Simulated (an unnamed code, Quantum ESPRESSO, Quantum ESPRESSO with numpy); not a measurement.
# CeO2: band edges in two programs, part 3 of 4

How far can the band-edge numbers of CeO2 be trusted? Compute them twice, with different programs.

Quantum ESPRESSO 7.5 and the unnamed code; DFT PBE, scalar-relativistic, plane waves, SSSP efficiency pseudopotentials (the session's first sound run).

So far, gap on the ground-state mesh (eV): step 2 (ground state, Quantum ESPRESSO) 1.86.

## Step 5: Transport from the interpolated bands, Quantum ESPRESSO

The bands are interpolated by star functions and summed on a fine mesh. With rigid bands and one relaxation time τ, the Seebeck coefficient is free of τ and the conductivities scale with it.

This step: DFT PBE, scalar-relativistic, plane waves, SSSP efficiency pseudopotentials (Quantum ESPRESSO with numpy post-processing).

This step gave:

```yaml
hole_density_of_states_mass_at_300_k: 8.22 m_e, all valleys
electron_density_of_states_mass_at_300_k: 24.8 m_e, all valleys; rough where light
gap_used: 1.847 eV
```

Mean of the diagonal. Seebeck coefficient against n-type doping:

| n-type doping (cm^-3) | 300 K (μV/K) | 600 K (μV/K) | 900 K (μV/K) |
| --- | --- | --- | --- |
| 1.0e17 | -1082 | -1176 | 497 |
| 1.0e18 | -884 | -977 | -932 |
| 3.0e18 | -789 | -882 | -919 |
| 1.0e19 | -685 | -779 | -825 |
| 3.0e19 | -591 | -684 | -732 |
| 1.0e20 | -487 | -580 | -628 |
| 3.0e20 | -393 | -486 | -533 |
| 1.0e21 | -292 | -383 | -430 |

Mean of the diagonal. Seebeck coefficient against p-type doping:

| p-type doping (cm^-3) | 300 K (μV/K) | 600 K (μV/K) | 900 K (μV/K) |
| --- | --- | --- | --- |
| 1.0e17 | 967 | 1057 | 1031 |
| 1.0e18 | 768 | 859 | 906 |
| 3.0e18 | 674 | 764 | 812 |
| 1.0e19 | 570 | 661 | 709 |
| 3.0e19 | 476 | 566 | 614 |
| 1.0e20 | 373 | 463 | 510 |
| 3.0e20 | 281 | 369 | 416 |
| 1.0e21 | 185 | 268 | 314 |

Settings: bands on 18×18×18 points, 1247 star functions (5 a point), sums on 108×108×108; no shift of the gap.

## Step 6: Deformation potentials, Quantum ESPRESSO

Levels of different cells share no zero. Differences between bands need none; single edges are taken against the potential at the nuclei and a deep semicore band.

This step gave:

```yaml
bulk_modulus: 174.5 GPa
conduction_volume_potential: -2.326 eV, from the electrostatic potential at the nuclei
valence_volume_potential: 0.484 eV, from the electrostatic potential at the nuclei
c11: 330.4 GPa
c12: 96 GPa
c44: 49.2 GPa
u_of_the_l_valleys: -0.762 eV, Herring-Vogt Xi_u of that conduction valley
u_of_the_x_valleys: 0.849 eV, Herring-Vogt Xi_u of that conduction valley
effective_acoustic_potentials: 2.4 eV, electrons, as the scattering model takes them: the volume part, with a shear part where a uniaxial potential or b and d were obtained; below cubic symmetry the r.m.s. over the strain directions that were run, each counted once
volume_deformation_potential_of_the_gap: -2.809 eV, dE_gap/dlnV
pressure_coefficient_of_the_gap: 16.1 meV/GPa
```

Central differences at +-0.01; hydro per unit volume strain; trig: xy = yz = xz; mean over a degenerate set; potential at the nuclei: smooth potential under a Gaussian of 0.2 Å, mean over atoms; neither reference gives absolute potentials. Deformation, by row:

| strain | band | point | kx (Å⁻¹) | ky (Å⁻¹) | kz (Å⁻¹) | dE/d(strain), from the electrostatic potential at the nuclei (eV) | the same from the deepest semicore band (eV) | lowest branch less the mean (eV) | highest branch less the mean (eV) |
| --- | --- | --- | --- | --- | --- | --- | --- | --- | --- |
| hydro | conduction | L | -0.574 | 0.574 | -0.574 | -2.326 | - | - | - |
| hydro | conduction | X | -1.149 | 0 | 0 | -2.361 | - | - | - |
| hydro | valence | Γ-K 0.71 | 0 | 0.616 | -0.616 | 0.484 | - | - | - |
| zz | conduction | L | -0.574 | 0.574 | -0.574 | -2.314 | - | - | - |
| zz | conduction | X | -1.149 | 0 | 0 | -2.631 | - | - | - |
| zz | conduction | X | 0 | 0 | -1.149 | -1.783 | - | - | - |
| zz | valence | Γ-K 0.71 | 0 | 0.616 | -0.616 | 1.209 | - | - | - |
| zz | valence | Γ-K 0.71 | 0.616 | -0.616 | 0 | -0.974 | - | - | - |
| trig | conduction | L | -0.574 | 0.574 | -0.574 | 0.511 | 0.501 | - | - |
| trig | conduction | L | -0.574 | -0.574 | 0.574 | 0.512 | 0.502 | - | - |
| trig | conduction | L | -0.574 | -0.574 | -0.574 | -1.52 | -1.53 | - | - |
| trig | conduction | X | -1.149 | 0 | 0 | 0.035 | 0.025 | - | - |
| trig | valence | Γ-K 0.71 | 0 | 0.616 | -0.616 | 0.093 | 0.083 | - | - |
| trig | valence | Γ-K 0.71 | -0.616 | 0 | -0.616 | -0.107 | -0.117 | - | - |

One per cent more volume, by uniform scaling, moves the gap of 1.85 eV by -28 meV.

## Step 7: Zone-centre phonons and dielectric response, Quantum ESPRESSO

Polar scattering is set by the two dielectric constants and the longitudinal optical modes, which linear response at the zone centre gives.

This step: DFT PBE, scalar-relativistic, plane waves, SSSP efficiency pseudopotentials (Quantum ESPRESSO 7.5).

Contents of ph.in:

```
phonons
&INPUTPH
  prefix = 'x'
  outdir = './tmp'
  fildyn = 'g.dyn'
  tr2_ph = 1.0d-16
  epsil  = .true.
/
0.000000000 0.000000000 0.000000000
```

Contents of scf.in:

```
&CONTROL
  calculation = 'scf'
  prefix      = 'x'
  outdir      = './tmp'
  pseudo_dir  = './pseudo'
  tprnfor     = .true.
  tstress     = .true.
/
&SYSTEM
  ibrav       = 0
  nat         = 3
  ntyp        = 2
  ecutwfc     = 60.0
  ecutrho     = 480.0
  occupations = 'fixed'
  nbnd        = 14
/
&ELECTRONS
  conv_thr         = 1.0d-12
  mixing_beta      = 0.7
  electron_maxstep = 100
/
ATOMIC_SPECIES
 Ce    140.1160  Ce.upf
 O      15.9990  O.upf
CELL_PARAMETERS angstrom
     0.000000000    2.734459439    2.734459439
     2.734459439    0.000000000    2.734459439
     2.734459439    2.734459439    0.000000000
ATOMIC_POSITIONS crystal
 Ce     0.000000000   0.000000000   0.000000000
 O      0.250000000   0.250000000   0.250000000
 O      0.750000000   0.750000000   0.750000000
K_POINTS automatic
 8 8 8 0 0 0
```

Run with:

```sh
$ OMP_NUM_THREADS=1 mpirun -n 4 ph.x -nk 4 -in ph.in > ph.out
```

The log of the run:

```text
[banner, memory and clock lines left out]
Program PHONON v.7.5

     ./tmp/x.save/

     file Ce.upf: wavefunction(s)  6S 0P 5D 0D 4F 0F renormalized
     file O.upf: wavefunction(s)  2P renormalized

     IMPORTANT: XC functional enforced from input :
     Exchange-correlation= PBE
                           (   1   4   3   4   0   0   0)
     Any further DFT definition will be discarded
     Please, verify this is what you really want

     G-vector sticks info

     Reading collected, re-writing distributed wavefunctions in ./tmp/

     Number and degeneracy of irreps per q-point
       N         xq(1)         xq(2)         xq(3)   N irreps
       1   0.000000000   0.000000000   0.000000000       3
        3   3   3

     Calculation of q =    0.0000000   0.0000000   0.0000000

     phonons

     bravais-lattice index     =            0
     lattice parameter (alat)  =       7.3078  a.u.
     unit-cell volume          =     275.9568 (a.u.)^3
     number of atoms/cell      =            3
     number of atomic types    =            2
     kinetic-energy cut-off    =      60.0000  Ry
     charge density cut-off    =     480.0000  Ry
     convergence threshold     =      1.0E-16
     beta                      =       0.7000
     number of iterations used =            4
     Exchange-correlation= PBE
                           (   1   4   3   4   0   0   0)

     celldm(1)=    7.30778  celldm(2)=    0.00000  celldm(3)=    0.00000
     celldm(4)=    0.00000  celldm(5)=    0.00000  celldm(6)=    0.00000

     crystal axes: (cart. coord. in units of alat)
               a(1) = (  0.0000  0.7071  0.7071 )
               a(2) = (  0.7071  0.0000  0.7071 )
               a(3) = (  0.7071  0.7071  0.0000 )

     reciprocal axes: (cart. coord. in units 2 pi/alat)
               b(1) = ( -0.7071  0.7071  0.7071 )
               b(2) = (  0.7071 -0.7071  0.7071 )
               b(3) = (  0.7071  0.7071 -0.7071 )

     Atoms inside the unit cell:

     Cartesian axes

     site n.  atom      mass           positions (alat units)
        1  Ce    140.1160   tau(    1) = (    0.00000    0.00000    0.00000  )
        2  O      15.9990   tau(    2) = (    0.35355    0.35355    0.35355  )
        3  O      15.9990   tau(    3) = (    1.06066    1.06066    1.06066  )

     Computing dynamical matrix for
                    q = (   0.0000000   0.0000000   0.0000000 )

     49 Sym.Ops. (with q -> -q+G )

     G cutoff =  649.3102  (  48869 G-vectors)     FFT grid: ( 54, 54, 54)
     G cutoff =  324.6551  (  17261 G-vectors)  smooth grid: ( 40, 40, 40)
     number of k points=    29
                       cart. coord. in units 2pi/alat
        k(    1) = (   0.0000000   0.0000000   0.0000000), wk =   0.0039062
        k(    2) = (   0.0883883   0.0883883  -0.0883883), wk =   0.0312500
        k(    3) = (   0.1767767   0.1767767  -0.1767767), wk =   0.0312500
        k(    4) = (   0.2651650   0.2651650  -0.2651650), wk =   0.0312500
        k(    5) = (  -0.3535534  -0.3535534   0.3535534), wk =   0.0156250
        k(    6) = (   0.1767767   0.0000000   0.0000000), wk =   0.0234375
        k(    7) = (   0.2651650   0.0883883  -0.0883883), wk =   0.0937500
        k(    8) = (   0.3535534   0.1767767  -0.1767767), wk =   0.0937500
        k(    9) = (  -0.2651650  -0.4419417   0.4419417), wk =   0.0937500
        k(   10) = (  -0.1767767  -0.3535534   0.3535534), wk =   0.0937500
        k(   11) = (  -0.0883883  -0.2651650   0.2651650), wk =   0.0937500
        k(   12) = (   0.0000000  -0.1767767   0.1767767), wk =   0.0468750
        k(   13) = (   0.3535534   0.0000000   0.0000000), wk =   0.0234375
        k(   14) = (   0.4419417   0.0883883  -0.0883883), wk =   0.0937500
        k(   15) = (  -0.1767767  -0.5303301   0.5303301), wk =   0.0937500
        k(   16) = (  -0.0883883  -0.4419417   0.4419417), wk =   0.0937500
[...]
k(   22) = (   0.3535534   0.1767767   0.0000000), wk =   0.0937500
        k(   23) = (  -0.2651650  -0.4419417   0.6187184), wk =   0.1875000
        k(   24) = (  -0.1767767  -0.3535534   0.5303301), wk =   0.0937500
        k(   25) = (  -0.1767767  -0.5303301   0.7071068), wk =   0.0937500
        k(   26) = (  -0.0883883  -0.4419417   0.6187184), wk =   0.1875000
        k(   27) = (   0.0000000  -0.3535534   0.5303301), wk =   0.0937500
        k(   28) = (  -0.7071068   0.1767767  -0.0000000), wk =   0.0468750
        k(   29) = (  -0.7071068   0.3535534   0.0000000), wk =   0.0234375

     PseudoPot. # 1 for Ce read from file:
     ./pseudo/Ce.upf
     Pseudo is Projector augmented-wave + core cor, Zval = 12.0
     Shape of augmentation charge: BESSEL
     Using radial grid of 1102 points,  8 beta functions with:
                l(1) =   0
                l(2) =   0
                l(3) =   1
                l(4) =   1
                l(5) =   2
                l(6) =   2
                l(7) =   3
                l(8) =   3
     Q(r) pseudized with 0 coefficients

     PseudoPot. # 2 for O  read from file:
     ./pseudo/O.upf
     Pseudo is Projector augmented-wave + core cor, Zval =  6.0
     Shape of augmentation charge: BESSEL
     Using radial grid of 1095 points,  4 beta functions with:
                l(1) =   0
                l(2) =   0
                l(3) =   1
                l(4) =   1
     Q(r) pseudized with 0 coefficients

     Mode symmetry, O_h (m-3m)  point group:

     Electric field:
     Dielectric constant
     Born effective charges as d Force / d E

     Atomic displacements:
     There are    3 irreducible representations

     Representation     1      3 modes -  To be done

     Representation     2      3 modes -  To be done

     Representation     3      3 modes -  To be done

     Alpha used in Ewald sum =   2.8000

     Electric Fields Calculation

      thresh= 1.000E-02 alpha_mix =  0.700 |ddv_scf|^2 =  1.352E-08

      thresh= 1.163E-05 alpha_mix =  0.700 |ddv_scf|^2 =  5.814E-10

      thresh= 2.411E-06 alpha_mix =  0.700 |ddv_scf|^2 =  5.838E-11

      thresh= 7.640E-07 alpha_mix =  0.700 |ddv_scf|^2 =  3.149E-12

      thresh= 1.775E-07 alpha_mix =  0.700 |ddv_scf|^2 =  6.489E-14

      thresh= 2.547E-08 alpha_mix =  0.700 |ddv_scf|^2 =  8.433E-16

      thresh= 2.904E-09 alpha_mix =  0.700 |ddv_scf|^2 =  7.696E-17

     End of electric fields calculation

          Dielectric constant in cartesian axis

          (       7.973895798      -0.000000000      -0.000000000 )
          (      -0.000000000       7.973895798      -0.000000000 )
          (      -0.000000000      -0.000000000       7.973895798 )

          Effective charges (d Force / dE) in cartesian axis without acoustic sum rule applied (asr)

           atom    1  Ce    Mean Z*:        5.74785
      Ex  (        5.74785       -0.00000        0.00000 )
      Ey  (       -0.00000        5.74785        0.00000 )
      Ez  (        0.00000        0.00000        5.74785 )
           atom    2  O     Mean Z*:       -2.87975
      Ex  (       -2.87975       -0.00000       -0.00000 )
      Ey  (       -0.00000       -2.87975        0.00000 )
      Ez  (       -0.00000        0.00000       -2.87975 )
           atom    3  O     Mean Z*:       -2.87975
      Ex  (       -2.87975       -0.00000        0.00000 )
      Ey  (       -0.00000       -2.87975       -0.00000 )
      Ez  (        0.00000       -0.00000       -2.87975 )

          Effective charges Sum: Mean:       -0.01165
             -0.01165       -0.00000        0.00000
             -0.00000       -0.01165        0.00000
              0.00000        0.00000       -0.01165

          Effective charges (d Force / dE) in cartesian axis with asr applied:
           atom    1  Ce    Mean Z*:        5.75173
      E*x (        5.75173        0.00000        0.00000 )
      E*y (        0.00000        5.75173        0.00000 )
      E*z (        0.00000        0.00000        5.75173 )
           atom    2  O     Mean Z*:       -2.87587
      E*x (       -2.87587       -0.00000       -0.00000 )
      E*y (       -0.00000       -2.87587        0.00000 )
      E*z (       -0.00000        0.00000       -2.87587 )
           atom    3  O     Mean Z*:       -2.87587
      E*x (       -2.87587       -0.00000        0.00000 )
      E*y (        0.00000       -2.87587       -0.00000 )
      E*z (        0.00000       -0.00000       -2.87587 )

     Representation #   1 modes #   1   2   3

     Self-consistent Calculation

      thresh= 1.000E-02 alpha_mix =  0.700 |ddv_scf|^2 =  3.627E-07

      thresh= 6.022E-05 alpha_mix =  0.700 |ddv_scf|^2 =  1.515E-08

      thresh= 1.231E-05 alpha_mix =  0.700 |ddv_scf|^2 =  1.640E-11

      thresh= 4.050E-07 alpha_mix =  0.700 |ddv_scf|^2 =  9.009E-13

      thresh= 9.492E-08 alpha_mix =  0.700 |ddv_scf|^2 =  3.216E-15

      thresh= 5.671E-09 alpha_mix =  0.700 |ddv_scf|^2 =  1.844E-17

     End of self-consistent calculation

     Convergence has been achieved

     Representation #   2 modes #   4   5   6

     Self-consistent Calculation

      thresh= 1.000E-02 alpha_mix =  0.700 |ddv_scf|^2 =  1.745E-07

      thresh= 4.177E-05 alpha_mix =  0.700 |ddv_scf|^2 =  5.710E-09

      thresh= 7.557E-06 alpha_mix =  0.700 |ddv_scf|^2 =  2.017E-10

      thresh= 1.420E-06 alpha_mix =  0.700 |ddv_scf|^2 =  1.661E-12

      thresh= 1.289E-07 alpha_mix =  0.700 |ddv_scf|^2 =  1.019E-14

      thresh= 1.010E-08 alpha_mix =  0.700 |ddv_scf|^2 =  5.733E-17

     End of self-consistent calculation

     Convergence has been achieved

     Representation #   3 modes #   7   8   9

     Self-consistent Calculation

      thresh= 1.000E-02 alpha_mix =  0.700 |ddv_scf|^2 =  2.750E-07

      thresh= 5.244E-05 alpha_mix =  0.700 |ddv_scf|^2 =  3.057E-08

      thresh= 1.748E-05 alpha_mix =  0.700 |ddv_scf|^2 =  4.364E-11

      thresh= 6.606E-07 alpha_mix =  0.700 |ddv_scf|^2 =  3.944E-13

      thresh= 6.280E-08 alpha_mix =  0.700 |ddv_scf|^2 =  1.584E-14

      thresh= 1.259E-08 alpha_mix =  0.700 |ddv_scf|^2 =  2.014E-16

      thresh= 1.419E-09 alpha_mix =  0.700 |ddv_scf|^2 =  8.683E-18

     End of self-consistent calculation

     Convergence has been achieved

     Number of q in the star =    1
     List of q in the star:
          1   0.000000000   0.000000000   0.000000000

          Dielectric constant in cartesian axis

          (       7.973895798      -0.000000000      -0.000000000 )
          (      -0.000000000       7.973895798      -0.000000000 )
          (      -0.000000000      -0.000000000       7.973895798 )

          Effective charges (d Force / dE) in cartesian axis without acoustic sum rule applied (asr)

           atom    1  Ce    Mean Z*:        5.74785
      Ex  (        5.74785       -0.00000        0.00000 )
      Ey  (       -0.00000        5.74785        0.00000 )
      Ez  (        0.00000        0.00000        5.74785 )
           atom    2  O     Mean Z*:       -2.87975
      Ex  (       -2.87975       -0.00000       -0.00000 )
      Ey  (       -0.00000       -2.87975        0.00000 )
      Ez  (       -0.00000        0.00000       -2.87975 )
           atom    3  O     Mean Z*:       -2.87975
      Ex  (       -2.87975       -0.00000        0.00000 )
      Ey  (       -0.00000       -2.87975       -0.00000 )
      Ez  (        0.00000       -0.00000       -2.87975 )

          Effective charges Sum: Mean:       -0.01165
             -0.01165       -0.00000        0.00000
             -0.00000       -0.01165        0.00000
              0.00000        0.00000       -0.01165

          Effective charges (d Force / dE) in cartesian axis with asr applied:
           atom    1  Ce    Mean Z*:        5.75173
      E*x (        5.75173        0.00000        0.00000 )
      E*y (        0.00000        5.75173        0.00000 )
      E*z (        0.00000        0.00000        5.75173 )
           atom    2  O     Mean Z*:       -2.87587
      E*x (       -2.87587       -0.00000       -0.00000 )
      E*y (       -0.00000       -2.87587        0.00000 )
      E*z (       -0.00000        0.00000       -2.87587 )
           atom    3  O     Mean Z*:       -2.87587
      E*x (       -2.87587       -0.00000        0.00000 )
      E*y (        0.00000       -2.87587       -0.00000 )
      E*z (        0.00000       -0.00000       -2.87587 )

     Diagonalizing the dynamical matrix

     q = (    0.000000000   0.000000000   0.000000000 )

 **************************************************************************
     freq (    1) =       0.107255 [THz] =       3.577658 [cm-1]
     freq (    2) =       0.107255 [THz] =       3.577658 [cm-1]
     freq (    3) =       0.107255 [THz] =       3.577658 [cm-1]
     freq (    4) =       7.709394 [THz] =     257.157694 [cm-1]
     freq (    5) =       7.709394 [THz] =     257.157694 [cm-1]
     freq (    6) =       7.709394 [THz] =     257.157694 [cm-1]
     freq (    7) =      12.506578 [THz] =     417.174541 [cm-1]
     freq (    8) =      12.506578 [THz] =     417.174541 [cm-1]
     freq (    9) =      12.506578 [THz] =     417.174541 [cm-1]
 **************************************************************************

     Mode symmetry, O_h (m-3m)  point group:

     freq (   1-   3) =          3.6  [cm-1]   --> T_1u G_15  G_4- I
     freq (   4-   6) =        257.2  [cm-1]   --> T_1u G_15  G_4- I
     freq (   7-   9) =        417.2  [cm-1]   --> T_2g G_25' G_5+ R
```

ε∞:

```
7.97 0.00 0.00
0.00 7.97 0.00
0.00 0.00 7.97
```

Born charge (rows field, columns displacement), before the sum rule (e), principal values of the symmetric part by kind of site:

| atom | atoms with these values | low | middle | high | mean |
| --- | --- | --- | --- | --- | --- |
| Ce1 | 1 | 5.75 | 5.75 | 5.75 | 5.75 |
| O2 | 2 | -2.88 | -2.88 | -2.88 | -2.88 |

In full for O2:

```
-2.88  0.00  0.00
 0.00 -2.88  0.00
 0.00  0.00 -2.88
```

Normalised displacements of the dynamical-matrix file; no sum rule. Modes at Γ, with each element's share of the kinetic energy:

| mode | frequency (cm⁻¹) | symmetry | Ce % | O % |
| --- | --- | --- | --- | --- |
| 1 | 3.6 | T_1u G_15 G_4- I | 81 | 19 |
| 2 | 3.6 | T_1u G_15 G_4- I | 81 | 19 |
| 3 | 3.6 | T_1u G_15 G_4- I | 81 | 19 |
| 4 | 257.2 | T_1u G_15 G_4- I | 19 | 81 |
| 5 | 257.2 | T_1u G_15 G_4- I | 19 | 81 |
| 6 | 257.2 | T_1u G_15 G_4- I | 19 | 81 |
| 7 | 417.2 | T_2g G_25' G_5+ R | 0 | 100 |
| 8 | 417.2 | T_2g G_25' G_5+ R | 0 | 100 |
| 9 | 417.2 | T_2g G_25' G_5+ R | 0 | 100 |

Displacements in mode 5 (257.2 cm⁻¹), the largest set to 1:
```
Ce1  0.04  0.04  0.23
O2  -0.17 -0.18 -1.00
O3  -0.17 -0.18 -1.00
```

Displacements in mode 8 (417.2 cm⁻¹), the largest set to 1:
```
Ce1  0.00  0.00  0.00
O2   0.09 -0.21 -1.00
O3  -0.09  0.21  1.00
```

The ε∞ is isotropic, 7.97. Mean Born charge (rows field, columns displacement), before the sum rule: Ce1 5.75, O2 -2.88 e.

(Continued in part 4 of 4.)

[Launcher and loader lines and one remark on files are left out of these logs.]

[Logs are printed without paths, hosts, clocks, repeated set-up lines and the standing remarks that a program may print on its own settings, such as how far it seeks lower states.]

[Hosts, paths, dates, database ids (printed as entryN), source tags and the programs' standing remarks are cut or masked in the printed files.]
